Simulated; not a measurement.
# ZnS (F-43m): energy less the reference against strain, fitted and tested on a withheld row

The database entry behind the starting cell differs from later determinations by our own check (about 0.1 % short), so it need not match the best structure at ambient conditions.

System: ZnS (F-43m), 1 S and 1 Zn in the cell. From the study “ZnS (F-43m): modes against uniaxial strain along [001]”.

Method: DFT LDA, scalar-relativistic, plane waves, PAW; PAW set soft_1. Settings shared by all rows: cutoff 420 eV. The PAW files were made for PBE; the program adapts parts of them to the functional of the run, but their partial waves stay those of PBE, an approximation that was not tested in this session. Only the zone centre was solved, so an instability at another wavevector cannot show here.

Stress is positive in compression; energies are extrapolated to zero smearing, and E0 is that at rest; the edges not held and the atoms are relaxed in each cell.

Computed values, one withheld:

```tsv
strain (%)	energy less the reference (meV/atom)
-4	5.539
-3	?
-2	1.412
-1	0.353
0	0.000
1	0.365
2	1.478
3	3.359
4	6.024
```

What energy less the reference should the row at strain = -3 % hold? Fit a suitable law to the other rows.

**Law.** Counted from rest, the energy starts with the square of the strain, and a cubic term holds the first anharmonic part. In symbols, E = c2 x² + c3 x³, x in %, with energy less the reference in meV/atom.

**Fit.** Least squares on 7 rows gives c2 = 0.36139 and c3 = 0.0038068.

```tsv
strain (%)	computed	fit	computed − fit
-4	5.539	5.5386	0.0004
-2	1.412	1.4151	-0.0031
-1	0.353	0.3576	-0.0046
1	0.365	0.3652	-0.0002
2	1.478	1.4760	0.0020
3	3.359	3.3553	0.0037
4	6.024	6.0259	-0.0019
```

The cubic term is positive, so stretching costs more than compression of the same size.

**Prediction.** At strain = -3 % the law predicts 3.1497 meV/atom. The computed value is 3.149 meV/atom, within one unit of its last digit of the prediction. The row lies between fitted rows, so this is an interpolation. The miss is of the size of the rounding of the printed values.

Wall times in the study that this comes from, which may hold more runs than are used here (LDA, ZnS, 2 atoms, cutoff 420 eV), all on 4 threads of Arm Neoverse V1, shared host:

| run | k-mesh | runs | wall time |
| --- | --- | --- | --- |
| cell relaxation | 10×10×10 | 1 | 4.4 s |
| cell relaxation | 12×12×12 | 9 | 3.8 to 11 s each |
| DFPT phonons | 12×12×12 | 9 | 32 s to 1.9 min each |

[Logs are printed without paths, hosts, clocks, repeated set-up lines and the standing remarks that a program may print on its own settings, such as how far it seeks lower states.]

[Hosts, paths, dates, database ids (printed as entryN), source tags and the programs' standing remarks are cut or masked in the printed files.]
